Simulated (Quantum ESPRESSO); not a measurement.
# TbP: energy against a fixed spin moment, part 2 of 2

Aim: the energy of TbP as a function of the total spin moment of its primitive cell.

Quantum ESPRESSO 7.5; PBE; plane waves with SSSP 1.3 efficiency PBE potentials, no spin-orbit coupling.

So far, absolute magnetization (μB): step 2 (the free run) 6.03; step 4 (Kohn–Sham states 23, tot magnetization 0.812, fixed moment …) 1.32; step 5 (Kohn–Sham states 24, tot magnetization 1.624, fixed moment …) 2.53.

### 6. A faulty input

One input was spoiled on purpose, to see how the program answers.

pw.in

```
&CONTROL
  calculation = 'scf'
  prefix = 'pwscf'
  outdir = './tmp'
  pseudo_dir = './pseudo'
  disk_io = 'nowf'
  tprnfor = .true.
  tstress = .true.
/
&SYSTEM
  ibrav = 0
  nat = 2
  ntyp = 2
  ecutwfc = 8
  ecutrho = 400
  nbnd = 22
  occupations = 'smearing'
  smearing = 'fd'
  degauss = 0.00734986
  nspin = 2
  starting_magnetization(1) = 0.3158
  starting_magnetization(2) = 0
/
&ELECTRONS
  conv_thr = 4d-09
  electron_maxstep = 60
  mixing_beta = 0.3
/
ATOMIC_SPECIES
Tb    158.9254 Tb.paw.z_19.atompaw.wentzcovitch.v1.2.upf
P      30.9738 P.pbe-n-rrkjus_psl.1.0.0.UPF
CELL_PARAMETERS angstrom
   0.0000000000    2.8440000000    2.8440000000
   2.8440000000    0.0000000000    2.8440000000
   2.8440000000    2.8440000000    0.0000000000
ATOMIC_POSITIONS crystal
Tb      0.0000000000    0.0000000000    0.0000000000
P       0.5000000000    0.5000000000    0.5000000000
K_POINTS automatic
8 8 8 0 0 0
```

Started as:

```sh
OMP_NUM_THREADS=1 mpirun -n 2 pw.x -nk 2 -in pw.in > pw.out
```

What it wrote:

```text
[banner, memory and clock lines left out]
Program PWSCF v.7.5 starts

     file Tb.paw.z_19.atompaw.wentzcovitch.v1.2.upf: wavefunction(s)  6S 0P 5D 0D 4F 0F renormalized
     Message from routine setup:
     using ibrav=0 with symmetry is DISCOURAGED, use correct ibrav instead

     bravais-lattice index     =            0
     lattice parameter (alat)  =       7.6005  a.u.
     unit-cell volume          =     310.4669 (a.u.)^3
     number of atoms/cell      =            2
     number of atomic types    =            2
     number of electrons       =        24.00
     number of Kohn-Sham states=           22
     kinetic-energy cutoff     =       8.0000  Ry
     charge density cutoff     =     400.0000  Ry
     scf convergence threshold =      4.0E-09
     mixing beta               =       0.3000
     number of iterations used =            8  plain     mixing
     Exchange-correlation= PBE
                           (   1   4   3   4   0   0   0)

     [... lines left out ...]
     PseudoPot. # 1 for Tb read from file:
     Tb.paw.z_19.atompaw.wentzcovitch.v1.2.upf
     Pseudo is Projector augmented-wave + core cor, Zval = 19.0

     PseudoPot. # 2 for P  read from file:
     P.pbe-n-rrkjus_psl.1.0.0.UPF
     Pseudo is Ultrasoft + core correction, Zval =  5.0

     atomic species   valence    mass     pseudopotential
     Tb               19.00   158.92540     Tb( 1.00)
     P                 5.00    30.97380     P ( 1.00)

     Starting magnetic structure
     atomic species   magnetization
     Tb              0.316
     P               0.000

     48 Sym. Ops., with inversion, found

   Cartesian axes

     site n.     atom                  positions (alat units)
         1        Tb     tau(   1) = (   0.0000000   0.0000000   0.0000000  )
         2        P      tau(   2) = (   0.7071068   0.7071068   0.7071068  )

     number of k points=    29  Fermi-Dirac smearing, width (Ry)=  0.0073

     Dense  grid:    41703 G-vectors     FFT dimensions: (  50,  50,  50)

     Smooth grid:      941 G-vectors     FFT dimensions: (  15,  15,  15)

     Generating pointlists ...
     new r_m :   0.2917 (alat units)  2.2169 (a.u.) for type    1
     new r_m :   0.2917 (alat units)  2.2169 (a.u.) for type    2

     Initial potential from superposition of free atoms

     starting charge      23.9954, renormalised to      24.0000
     Starting wfcs are   36 randomized atomic wfcs
     Checking if some PAW data can be deallocated...

     Self-consistent Calculation

     iteration #  1     ecut=     8.00 Ry     beta= 0.30
     Davidson diagonalization with overlap
     ethr =  1.00E-02,  avg # of iterations =  5.5

     total energy              =    -716.02839263 Ry
     estimated scf accuracy    <      32.68975969 Ry

     total magnetization       =     1.68 Bohr mag/cell
     absolute magnetization    =     1.69 Bohr mag/cell

     [... further iterations left out ...]

     iteration # 17     ecut=     8.00 Ry     beta= 0.30
     Davidson diagonalization with overlap
     ethr =  2.24E-11,  avg # of iterations =  2.0

     Magnetic moment per site  (integrated on atomic sphere of radius R)
     atom   1 (R=0.292)  charge= 15.1027  magn= -0.0000
     atom   2 (R=0.292)  charge=  3.2021  magn= -0.0000

     End of self-consistent calculation

     [... lines left out ...]
     the Fermi energy is     8.6910 ev

!    total energy              =    -716.04391042 Ry
     estimated scf accuracy    <          7.3E-10 Ry
     smearing contrib. (-TS)   =      -0.00853562 Ry
     internal energy E=F+TS    =    -716.03537480 Ry

     The total energy is F=E-TS. E is the sum of the following terms:
     one-electron contribution =     -78.35550966 Ry
     hartree contribution      =      49.57246183 Ry
     xc contribution           =     -25.09887706 Ry
     ewald contribution        =    -183.91010728 Ry
     one-center paw contrib.   =    -478.24334263 Ry

     total magnetization       =     0.00 Bohr mag/cell
     absolute magnetization    =     0.00 Bohr mag/cell

     convergence has been achieved in  17 iterations

     Forces acting on atoms (cartesian axes, Ry/au):

     atom    1 type  1   force =    -0.00000000   -0.00000000    0.00000000
     atom    2 type  2   force =    -0.00000000   -0.00000000    0.00000000

     Total force =     0.000000     Total SCF correction =     0.000000

     Computing stress (Cartesian axis) and pressure

          total   stress  (Ry/bohr**3)                   (kbar)     P=   -27489.73
  -0.18687141   0.00000000  -0.00000000       -27489.73        0.00       -0.00
   0.00000000  -0.18687141  -0.00000000            0.00   -27489.73       -0.00
  -0.00000000  -0.00000000  -0.18687141           -0.00       -0.00   -27489.73
```

Run time: 50 s. Hardware: 2 MPI ranks of Arm Neoverse V1, shared host; peak memory 0.5 GiB; 1.7 min of CPU time.

Convergence was reached, yet the input spoils the result.

The fault in the input: a cutoff far too low.

Side by side:

```tsv
quantity	this run	same start on sound input	difference
largest moment (μB)	0	5.9400	-5.94
magnetization (μB)	0	6.015	-6.01
absolute magnetization (μB)	0	6.025	-6.03
```

One result that differs is the largest moment, 0 μB against 5.94 μB.

### 7. The curve

The runs not shown differ in the target, the start and the number of states alone. The point at 6.01 μB is the free run, entered with slope zero.

The energy over the lowest by total spin moment:

```tsv
total spin moment (μB a cell)	energy over the lowest (meV a cell)
0.00	5361
0.81	5213
1.62	4667
2.44	3990
3.25	3016
4.06	1846
4.87	787
5.68	97.8
6.01	0
6.50	219
7.31	1157
8.12	2555
```

dE/dM against total spin moment:

```tsv
total spin moment (μB a cell)	dE/dM (meV/μB)
0.00	0.00671
0.81	-363
1.62	-648
2.44	-1019
3.25	-1366
4.06	-1434
4.87	-1135
5.68	-498
6.01	0
6.50	788
7.31	1484
8.12	1910
```

Largest site moment against total spin moment:

```tsv
total spin moment (μB a cell)	largest site moment (μB)
0.00	1.2e-5
0.81	1.07
1.62	2.07
2.44	3.15
3.25	4.27
4.06	5.12
4.87	5.53
5.68	5.83
6.01	5.94
6.50	6.12
7.31	6.42
8.12	6.70
```

### 8. Results

| Quantity | Value |
| --- | --- |
| moment of the free run | 6.01 μB a cell |
| energy at zero total moment | 5361 meV a cell over the lowest |

At zero total moment the site moments vanish, so the 5361 meV a cell is the energy of forming them. The points show one minimum alone. The free run has a whole-number moment, and the slope goes from -498 to 788 meV/μB between its neighbours: a kink, as where a spin channel has a gap, so no stiffness is given. The cell holds one seeded atom, so opposed orders, which may lie lower, cannot form in it. Open 4f shells have many stationary orbital fillings, so the state need not be the lowest, and spin-only moments miss the orbital part. Without a U the 4f states are treated as itinerant, which they seldom are. Energies are free energies at an electronic temperature of 1160 K, which lowers moments and differences where the moments are itinerant.

[Logs and program files are shortened in this print: banners, set-up blocks, solver, clock and traceback lines can be left out without a mark of their own.]

[Logs are printed without paths, hosts, clocks, repeated set-up lines and the standing remarks that a program may print on its own settings, such as how far it seeks lower states.]

[Hosts, paths, dates, database ids (printed as entryN), source tags and the programs' standing remarks are cut or masked in the printed files.]

[Where a cell is said to come from a database of computed structures, the database is the Materials Project.]
